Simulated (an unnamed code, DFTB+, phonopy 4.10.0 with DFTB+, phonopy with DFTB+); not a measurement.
# SrTl (Pm-3m): a ladder of cost for phonons, part 2 of 3

What does a cheap method lose on the vibrations of SrTl (Pm-3m)?

unnamed code; DFT LDA, scalar-relativistic, plane waves, PAW (first level; the others are named where they enter).

So far. Step 4 (Tight relaxation): The pressure is down to 3.2e-4 GPa, small enough for phonons. Step 5 (Reference phonons by linear response): The lowest mode on the 3×3×3 mesh, acoustic ones at Γ apart, lies at 28 cm⁻¹.

The database entry behind the starting cell is an old determination (1933), so it need not match the best structure at ambient conditions.

## Step 6: Forces on displaced supercells, DFTB+ GFN1-xTB

Moving one atom of a 3×3×3 supercell by 0.01 Å and reading all forces gives a row of force constants; symmetry keeps the number of cells small. Extended tight binding keeps a minimal basis and fitted matrix elements, to save cost against DFT; its parameters were fitted to molecules.

This step: GFN1-xTB tight binding, periodic (DFTB+ 25.1).

The input, forces.py:

```python
import os
import numpy as np
from ase.io import read, write
from ase.units import Rydberg
from ase.calculators.dftb import Dftb
from glob import glob

def calculator(label):
    return Dftb(label=label, directory=label, kpts={'size': (4, 4, 4), 'gamma': True}, Hamiltonian_='xTB', Hamiltonian_Method='GFN1-xTB', Hamiltonian_SCCTolerance=1e-8, Hamiltonian_MaxSCCIterations=200, Hamiltonian_Filling='Fermi { Temperature [K] = 1160 }', Hamiltonian_Mixer='Broyden { MixingParameter = 0.1 }')

forces = []
for name in sorted(glob('POSCAR-*')):
    atoms = read(name, format='vasp')
    atoms.calc = calculator(name.replace('POSCAR', 'disp'))
    forces.append(atoms.get_forces())
    print(name, 'energy', round(atoms.get_potential_energy(), 6), 'eV  largest force', round(float(abs(forces[-1]).max()), 5), 'eV/A', flush=True)
np.save('forces.npy', np.array(forces))
```

The input, POSCAR:

```
Sr Tl
 1.0000000000000000
     3.9477449423420570    0.0000000000000000    0.0000000000000000
     0.0000000000000000    3.9477449423420570    0.0000000000000000
     0.0000000000000000    0.0000000000000000    3.9477449423420570
 Sr  Tl 
   1   1
Direct
 -0.0000000000000000  0.0000000000000000  0.0000000000000000
  0.5000000000000000  0.5000000000000000  0.5000000000000000
```

The input, displace.py:

```python
import phonopy
from phonopy.interface.calculator import read_crystal_structure, write_supercells_with_displacements
cell, info = read_crystal_structure('POSCAR', interface_mode='vasp')
ph = phonopy.Phonopy(cell, supercell_matrix=[3, 3, 3], primitive_matrix='P')
ph.generate_displacements(distance=0.01)
write_supercells_with_displacements('vasp', ph.supercell, ph.supercells_with_displacements)
ph.save('phonopy_disp.yaml')
print(len(ph.supercells_with_displacements), 'displaced supercells of', len(ph.supercell), 'atoms')
```

Command:

```
$ python displace.py
$ OMP_NUM_THREADS=2 python forces.py
```

Log:

```text
POSCAR-001 energy -1310.528442 eV  largest force 0.029 eV/A
POSCAR-002 energy -1310.528411 eV  largest force 0.03468 eV/A
```

The largest force components lie between 0.029 and 0.035 eV/Å.

## Step 7: Force constants by phonopy, DFTB+ GFN1-xTB

Forces over shifts give the constants, symmetry fills in the rest, and the drift of the forces is removed so that the acoustic modes vanish at Γ. Only wavevectors that fit the supercell are exact.

The input, phonons.py:

```python
import numpy as np
import phonopy

ph = phonopy.load('phonopy_disp.yaml', produce_fc=False, is_nac=False)
f = np.load('forces.npy')
ph.forces = f - f.mean(axis=1, keepdims=True)
ph.produce_force_constants()
ph.symmetrize_force_constants()
ph.run_mesh([3, 3, 3], is_gamma_center=True)
m = ph.get_mesh_dict()
for q, w, x in zip(m['qpoints'], m['weights'], m['frequencies']):
    print('q', np.round(q, 4), 'weight', w, 'THz', np.round(x, 3))
ph.run_mesh([15, 15, 15], is_gamma_center=True)
ph.run_thermal_properties(temperatures=[100, 300], cutoff_frequency=0.05)
for t, F, S, C in zip(*ph.thermal_properties.thermal_properties):
    print(f'T {t:.0f} K  F {F:.3f} kJ/mol  S {S:.3f} J/K/mol  Cv {C:.3f} J/K/mol')
```

Command:

```
$ python phonons.py
```

Log:

```text
<dir> DeprecationWarning: get_mesh_dict() is deprecated. Use the mesh property to access the Mesh result object; its qpoints, weights, frequencies, eigenvectors, and group_velocities attributes replace the dict keys.
  m = ph.get_mesh_dict()
q [0. 0. 0.] weight 1 THz [-0.    -0.    -0.     2.955  2.955  2.955]
q [0.3333 0.     0.    ] weight 6 THz [1.364 1.364 1.913 2.618 2.618 3.519]
q [0.3333 0.3333 0.    ] weight 12 THz [0.541 1.678 1.752 2.493 3.395 3.555]
q [0.3333 0.3333 0.3333] weight 8 THz [1.62  1.62  1.965 3.106 3.106 3.505]
T 100 K  F 0.315 kJ/mol  S 51.809 J/K/mol  Cv 43.983 J/K/mol
T 300 K  F -16.067 kJ/mol  S 103.495 J/K/mol  Cv 48.645 J/K/mol
```

Numbers from this step:

- share of modes beyond 3i cm⁻¹ on the dense interpolated mesh: 0.0095
- lowest frequency on the path: -15.91 cm⁻¹
- highest optical zone-centre mode (no LO-TO term): 98.56 cm⁻¹
- lowest optical zone-centre mode: 98.56 cm⁻¹
- lowest mode on the q mesh (acoustic ones at the zone centre apart): 18.06 cm⁻¹

No LO-TO term; unit eigenvectors of the mass-weighted matrix. The modes at Γ (shares of kinetic energy by element, %):

```csv
mode,frequency (cm⁻¹),symmetry,Sr %,Tl %
1,0.0,T1u,30,70
2,0.0,T1u,30,70
3,0.0,T1u,30,70
4,98.6,T1u,70,30
5,98.6,T1u,70,30
6,98.6,T1u,70,30
```

Frequencies (cm⁻¹) at each irreducible wavevector; negative means imaginary. Frequencies by wavevector:

```csv
q (fractions),star,mode 1,mode 2,mode 3,mode 4,mode 5,mode 6
0 0 0,1,0,0,0,98.56,98.56,98.56
0.3333 0 0,6,45.5,45.5,63.8,87.33,87.33,117.4
0.3333 0.3333 0,12,18.06,55.97,58.44,83.14,113.2,118.6
0.3333 0.3333 0.3333,8,54.02,54.02,65.55,103.6,103.6,116.9
```

Phonopy, no LO-TO term. The phonon branches at the labelled points (cm⁻¹):

```csv
point,branch 1,branch 2,branch 3,branch 4,branch 5,branch 6
Γ,0,0,0,99,99,99
halfway,36,36,49,92,92,113
X,57,57,79,80,80,119
halfway,46,47,59,81,110,121
M,28,28,61,82,124,124
halfway,-9,47,68,88,103,113
Γ,0,0,0,99,99,99
halfway,35,35,68,104,104,111
R,78,78,78,104,104,104
halfway,53,54,62,85,114,118
X,57,57,79,80,80,119
jump to R,78,78,78,104,104,104
halfway,55,55,70,93,116,116
M,28,28,61,82,124,124
```

The phonon branches as a text plot (rows in cm⁻¹):

```
    121 |     **************                        ******    ***
    115 |   **      **    ***            ***      ***       **
    109 |  *       *        ***         *   *** **   **    *
    103 | *                    **    ************         **
     97 |***      *          **********          *     *    *
     92 |   **   *           **                   **         *
     86 |     *            **                       *   *     **
     80 |      ************                    *     ******     *
     74 |                                   *** **      *  **
     68 |     *  *                    ********   **        * *
     63 |         *   ****  **             *      ***  *    * ***
     57 |    * *******    **  *      *    *        *******   *
     51 |   * *    *      * *                       ***
     45 |           *          *         *                    *
     39 |    *      **   *   *      *
     34 |  **         * *     *         *                      *
     28 |              ***     **      *                        *
     22 |  *              *        *
     16 | *                *    **    *
     10 |**                 *    *   *
      4 |*                         **
     -1 |                         *
     -7 |                        *
    -13 |                    ****
         Γ      X      M          Γ            R        X|R     M
```

Phonopy on the run's constants, 15x15x15 mesh, Gaussian sigma 2.0 cm-1. Phonon density of states against wavenumber; read off at these points; values in 1/cm⁻¹/cell:

```csv
wavenumber (cm⁻¹),Sr,Tl
-25.0,0,0
-20.0,2.0e-5,4.0e-5
-15.0,6.6e-4,0.00134
-10.0,0.00148,0.00307
-5.0,0.00178,0.00369
0.0,8.2e-4,0.00172
5.0,5.1e-4,0.00108
10.0,0.00220,0.00449
15.0,0.00249,0.00532
20.0,0.00595,0.0125
25.0,0.00666,0.0141
30.0,0.0102,0.0226
35.0,0.0108,0.0249
40.0,0.0128,0.0319
45.0,0.0130,0.0376
48.3,0.0143,0.0452
50.0,0.0136,0.0481
55.0,0.0131,0.0698
58.5,0.0120,0.0833
60.0,0.0113,0.0797
65.0,0.0101,0.0725
70.0,0.00364,0.0348
75.0,6.8e-4,0.00684
80.0,0.0329,0.00184
83.0,0.0656,0.00391
85.0,0.0604,0.00573
90.0,0.0464,0.00954
95.0,0.0467,0.0113
100.0,0.0380,0.00883
105.0,0.0326,0.0102
110.0,0.0508,0.0184
115.0,0.0814,0.0284
116.7,0.0948,0.0311
117.7,0.0984,0.0311
120.0,0.0805,0.0248
125.0,0.00681,0.00287
130.0,1.0e-5,1.0e-5
135.0,0,0
```

The thermal lines of the log leave the imaginary modes out and are not taken as results.

The highest mode goes from 124.1 cm⁻¹ in the first level to 123.6 cm⁻¹ in the same cell, which was relaxed with LDA and not with GFN1-xTB. Between the solved points the interpolation dips to 16i cm⁻¹, which a larger supercell would have to confirm.

## Step 8: Side by side: unnamed-code LDA and DFTB+ GFN1-xTB

Modes are matched by rank at each shared wavevector, so modes of unlike symmetry can be paired where their order differs.

Numbers from this step:

| Quantity | Value |
| --- | --- |
| root-mean-square difference | 6.49 cm⁻¹ |
| largest difference | 14.83 cm⁻¹ |
| root-mean-square difference on the path | 9.3 cm⁻¹ |
| largest difference on the path | 38.1 cm⁻¹ |

The 12 of 21 modes that differ most. Frequencies side by side:

```csv
q (reciprocal lattice),mode,unnamed-code LDA (cm⁻¹),DFTB+ GFN1-xTB (cm⁻¹)
0 0 0.3333,3,50.15,63.8
0 0 0.3333,4,91.43,87.33
0 0 0.3333,5,91.43,87.33
0 0 0.3333,6,113,117.4
0 0.3333 0.3333,1,28.09,18.06
0 0.3333 0.3333,2,48.21,55.97
0 0.3333 0.3333,3,53.4,58.44
0.3333 0.3333 0.3333,1,44.85,54.02
0.3333 0.3333 0.3333,3,50.72,65.55
0.3333 0.3333 0.3333,4,109.5,103.6
0.3333 0.3333 0.3333,5,112.3,103.6
0.3333 0.3333 0.3333,6,112.3,116.9
```

Lines: unnamed-code LDA. Phonon branches along the path, in cm⁻¹:

```csv
point,branch 1,branch 2,branch 3,branch 4,branch 5,branch 6
Γ,0,0,0,99,99,99
halfway,38,38,42,94,94,108
X,56,57,57,87,87,118
halfway,40,45,56,80,109,122
M,30,30,56,72,124,124
halfway,26,46,55,88,102,114
Γ,0,0,0,99,99,99
halfway,43,43,50,100,109,109
R,57,57,57,116,116,116
halfway,39,45,56,103,104,121
X,56,57,57,87,87,118
R,57,57,57,116,116,116
halfway,45,45,57,96,120,120
M,30,30,56,72,124,124
```

The same for DFTB+ GFN1-xTB:

```csv
point,branch 1,branch 2,branch 3,branch 4,branch 5,branch 6
Γ,0,0,0,99,99,99
X,57,57,79,80,80,119
M,28,28,61,82,124,124
Γ,0,0,0,99,99,99
R,78,78,78,104,104,104
X,57,57,79,80,80,119
R,78,78,78,104,104,104
M,28,28,61,82,124,124
```

The first set of phonon branches as a text plot (rows in cm⁻¹):

```
    121 |       ************                     *********  *****
    115 |     **    **    ***              ******         **
    110 |   **              ***         ***      ***       *
    104 |  *       *           **    *** *         ***      *
     98 |***      *          ********  **            **      *
     92 |   ***  *           **      **                *
     86 |      ****         *                           **    *
     80 |          **      *
     75 |            ** ***                                    **
     69 |              *
     63 |
     57 |      ************            *    *********************
     51 |     *  **        ***        * * ***    **    **  **
     45 |   **     *       *  *      *  ****      *****      *
     40 |   *       **    *  * *       *           ****       *
     34 |  *         ** **    *     * *                        *
     28 |  *           ******  **    *                          *
     22 |                    **
     16 | *                    *** **
     10 |*                      ** *
      5 |*                       *
     -1 |                         *
     -7 |
    -13 |
         Γ      X      M          Γ            R         R      M
```

Differences on the mesh leave out the acoustic modes at Γ and count each listed wavevector once.

The largest difference on the solved modes is 14.8 cm⁻¹, 12 % of the first level's highest frequency, between 51 and 66 cm⁻¹ as paired by rank; along the path, away from Γ and branch by branch, the interpolated bands part by up to 38 cm⁻¹.

## Step 9: Relaxing the cell, DFTB+ GFN1-xTB

A level has its own equilibrium cell, which is sought here; levels that aren't relaxed below take the first one's cell. 

The input, relax.py:

```python
import os
import numpy as np
from ase.io import read, write
from ase.units import Rydberg
from ase.calculators.dftb import Dftb
from ase.constraints import FixSymmetry
from ase.optimize import BFGS
from ase.filters import FrechetCellFilter

def calculator(label):
    return Dftb(label=label, directory=label, kpts={'size': (12, 12, 12), 'gamma': True}, Hamiltonian_='xTB', Hamiltonian_Method='GFN1-xTB', Hamiltonian_SCCTolerance=1e-8, Hamiltonian_MaxSCCIterations=200, Hamiltonian_Filling='Fermi { Temperature [K] = 1160 }', Hamiltonian_Mixer='Broyden { MixingParameter = 0.1 }')

atoms = read('POSCAR')
atoms.set_constraint(FixSymmetry(atoms))
atoms.calc = calculator('relax')
opt = BFGS(FrechetCellFilter(atoms), trajectory='relax.traj')
if not opt.run(fmax=0.002, steps=60):
    raise RuntimeError('relaxation not converged')
print('cell', atoms.cell.cellpar().round(4), 'volume per atom', round(atoms.get_volume() / len(atoms), 4))
atoms.set_constraint()
if not os.environ.get('OMPI_COMM_WORLD_RANK', '0').strip('0'):
    write('POSCAR_relaxed', atoms, format='vasp', direct=True, parallel=False)
```

POSCAR is that of step 6.

Command:

```
$ OMP_NUM_THREADS=2 python relax.py
```

Log:

```text
[clock times left out]
Step          Energy          fmax
BFGS:    0      -48.538096        1.827049
BFGS:    1      -48.666534        1.501855
BFGS:    2      -48.988512        0.411108
BFGS:    3      -49.019706        0.112855
BFGS:    4      -49.021428        0.015274
BFGS:    5      -49.021289        0.000765
cell [ 4.3891  4.3891  4.3891 90.     90.     90.    ] volume per atom 42.2761
```

The steps of the relaxation:

```csv
step,energy less that of the first step (eV),volume (Å³)
1,0.0000,61.52
2,-0.1284,63.98
3,-0.4504,76.66
4,-0.4816,82.07
5,-0.4833,84.21
6,-0.4832,84.55
```

```csv
"conventional cell, symmetrised",before,after,change
a (Å),3.948,4.389,+11.2 %
b (Å),3.948,4.389,+11.2 %
c (Å),3.948,4.389,+11.2 %
volume (Å³/atom),30.76,42.28,+37.4 %
```

The relaxed structure:

```xyz
2
Lattice="4.3891 0.0000 0.0000 0.0000 4.3891 0.0000 0.0000 0.0000 4.3891" Properties=species:S:1:pos:R:3 pbc="T T T"
Sr    0.0000    0.0000    0.0000
Tl    2.1945    2.1945    2.1945
```

Worked out from the results:

| Quantity | Value |
| --- | --- |
| volume per atom | 42.28 Å³ |

Its volume is 37.4 % above that of the first level.

## Step 10: Forces on displaced supercells, DFTB+ GFN1-xTB (own cell)

forces.py is that of step 6.

The input, POSCAR:

```
Sr Tl
 1.0000000000000000
     4.3890959999999986    0.0000000000000000    0.0000000000000000
     0.0000000000000000    4.3890959999999986    0.0000000000000000
     0.0000000000000000    0.0000000000000000    4.3890959999999986
 Sr  Tl 
   1   1
Direct
  0.0000000000000000  0.0000000000000000  0.0000000000000000
  0.5000000000000000  0.5000000000000000  0.5000000000000000
```

displace.py is that of step 6.

Command:

```
$ python displace.py
$ OMP_NUM_THREADS=2 python forces.py
```

Log:

```text
POSCAR-001 energy -1323.574784 eV  largest force 0.00299 eV/A
POSCAR-002 energy -1323.574765 eV  largest force 0.00688 eV/A
```

The largest force components lie between 0.0030 and 0.0069 eV/Å; forces this small want a tight SCF.

## Step 11: Force constants by phonopy, DFTB+ GFN1-xTB (own cell)

phonons.py is that of step 7.

Command:

```
$ python phonons.py
```

Log:

```text
<dir> DeprecationWarning: get_mesh_dict() is deprecated. Use the mesh property to access the Mesh result object; its qpoints, weights, frequencies, eigenvectors, and group_velocities attributes replace the dict keys.
  m = ph.get_mesh_dict()
q [0. 0. 0.] weight 1 THz [0.    0.    0.    0.385 0.385 0.385]
q [0.3333 0.     0.    ] weight 6 THz [-0.421 -0.421  0.369  0.369  0.907  1.872]
q [0.3333 0.3333 0.    ] weight 12 THz [-0.532 -0.364  0.718  0.914  1.3    1.437]
q [0.3333 0.3333 0.3333] weight 8 THz [0.207 0.207 1.121 1.121 1.202 1.574]
T 100 K  F -3.376 kJ/mol  S 72.575 J/K/mol  Cv 37.164 J/K/mol
T 300 K  F -22.758 kJ/mol  S 113.937 J/K/mol  Cv 37.892 J/K/mol
```

Numbers from this step:

- share of modes beyond 3i cm⁻¹ on the dense interpolated mesh: 0.2361
- lowest frequency on the path: -22.65 cm⁻¹
- highest optical zone-centre mode (no LO-TO term): 12.83 cm⁻¹
- lowest optical zone-centre mode: 12.83 cm⁻¹
- lowest mode on the q mesh (acoustic ones at the zone centre apart): -17.74 cm⁻¹

No LO-TO term; unit eigenvectors of the mass-weighted matrix. The modes at Γ (shares of kinetic energy by element, %):

```csv
mode,frequency (cm⁻¹),symmetry,Sr %,Tl %
1,0.0,T1u,30,70
2,0.0,T1u,30,70
3,0.0,T1u,30,70
4,12.8,T1u,70,30
5,12.8,T1u,70,30
6,12.8,T1u,70,30
```

Frequencies (cm⁻¹) at each irreducible wavevector; negative means imaginary. Frequencies by wavevector:

```csv
q (fractions),star,mode 1,mode 2,mode 3,mode 4,mode 5,mode 6
0 0 0,1,0,0,0,12.83,12.83,12.83
0.3333 0 0,6,-14.04,-14.04,12.32,12.32,30.27,62.44
0.3333 0.3333 0,12,-17.74,-12.14,23.96,30.47,43.36,47.92
0.3333 0.3333 0.3333,8,6.91,6.91,37.38,37.38,40.11,52.49
```

Phonopy, no LO-TO term. The phonon branches at the labelled points (cm⁻¹):

```csv
point,branch 1,branch 2,branch 3,branch 4,branch 5,branch 6
Γ,0,0,0,13,13,13
halfway,-10,-10,11,11,21,53
X,-17,-17,14,14,41,68
halfway,-13,-3,22,23,42,55
M,-8,8,8,30,46,46
halfway,-23,-12,18,29,39,49
Γ,0,0,0,13,13,13
halfway,-22,-22,33,33,43,50
R,36,36,36,45,45,45
halfway,9,10,20,36,44,52
X,-17,-17,14,14,41,68
jump to R,36,36,36,45,45,45
halfway,25,25,25,38,46,46
M,-8,8,8,30,46,46
```

The phonon branches as a text plot (rows in cm⁻¹):

```
     67 |     ****                                     ***
     63 |         *
     59 |    *     *                                  *
     55 |   *                                        *
     51 |           *                   ******    ***
     48 |            *********         *      * ***         *****
     44 |           ********          * **    ***  ****   **
     40 |  *   *****        * *      *    ****  *      ***  *
     36 |     *              * *       * ******* * ***    *  *
     32 |                  ** *       ***   **  ***   *    *  **
     29 |             *****         * *          **         *   *
     25 | *  *      **    ** * **    *            **         *
     21 |   *      ***   *  * * *   *      *       **  *
     17 |*        *            * * **              * *  *     *
     13 |**  *****    * *    ** ****                    **     *
     10 |  **         **       **  *                * *         *
      6 | *         **  *        *        *            *       *
      2 |**                     **
     -2 |  *                   *  *
     -6 |                *    *  * *                            *
     -9 |   *      * ******  *                       **
    -13 |    *    ***     ***   *   *                 **
    -17 |     *****        *   *     *   *             ***
    -21 |                   ***       ***
         Γ      X      M          Γ            R        X|R     M
```

Phonopy on the run's constants, 13x13x13 mesh, Gaussian sigma 2.0 cm-1. Phonon density of states against wavenumber; read off at these points; values in 1/cm⁻¹/cell:

```csv
wavenumber (cm⁻¹),Sr,Tl
-32.50,0,0
-30.00,1.0e-5,0
-27.50,3.5e-4,2.6e-4
-25.00,0.00448,0.00330
-22.50,0.0191,0.0136
-20.00,0.0393,0.0239
-17.50,0.0640,0.0247
-15.00,0.0907,0.0226
-13.70,0.0948,0.0210
-12.50,0.0890,0.0190
-10.00,0.0606,0.0132
-7.50,0.0345,0.00807
-5.00,0.0209,0.00616
-2.50,0.0108,0.00541
0.00,0.00605,0.00480
2.50,0.00871,0.00586
5.00,0.0126,0.0106
7.50,0.0161,0.0208
10.00,0.0212,0.0360
12.50,0.0253,0.0537
15.00,0.0258,0.0667
17.50,0.0295,0.0690
20.00,0.0305,0.0650
22.50,0.0272,0.0525
25.00,0.0266,0.0519
27.50,0.0251,0.0544
30.00,0.0276,0.0590
32.50,0.0344,0.0601
35.00,0.0404,0.0583
35.40,0.0407,0.0582
37.50,0.0372,0.0570
40.00,0.0326,0.0664
42.50,0.0362,0.0792
45.00,0.0414,0.0670
47.50,0.051,0.0439
49.60,0.0610,0.0389
50.00,0.0606,0.0384
52.50,0.0458,0.0251
55.00,0.0323,0.00830
57.50,0.0232,0.00274
60.00,0.0180,0.00155
62.50,0.0141,8.5e-4
65.00,0.00976,4.5e-4
67.50,0.00508,1.5e-4
70.00,0.00115,2.3e-5
72.50,8.5e-5,0
75.00,0,0
```

The thermal lines of the log leave the imaginary modes out and are not taken as results.

The top of the spectrum, reached at another wavevector, goes from 124 cm⁻¹ in the first level to 68 cm⁻¹, in a cell 37.4 % larger, which alone would push it that way. An imaginary mode of 18i cm⁻¹ appears.

[end of part 2 of 3]

[Host names and launcher messages were left out of these logs when they were recorded.]

[Logs are printed without paths, hosts, clocks, repeated set-up lines and the standing remarks that a program may print on its own settings, such as how far it seeks lower states.]

[Hosts, paths, dates, database ids (printed as entryN), source tags and the programs' standing remarks are cut or masked in the printed files.]
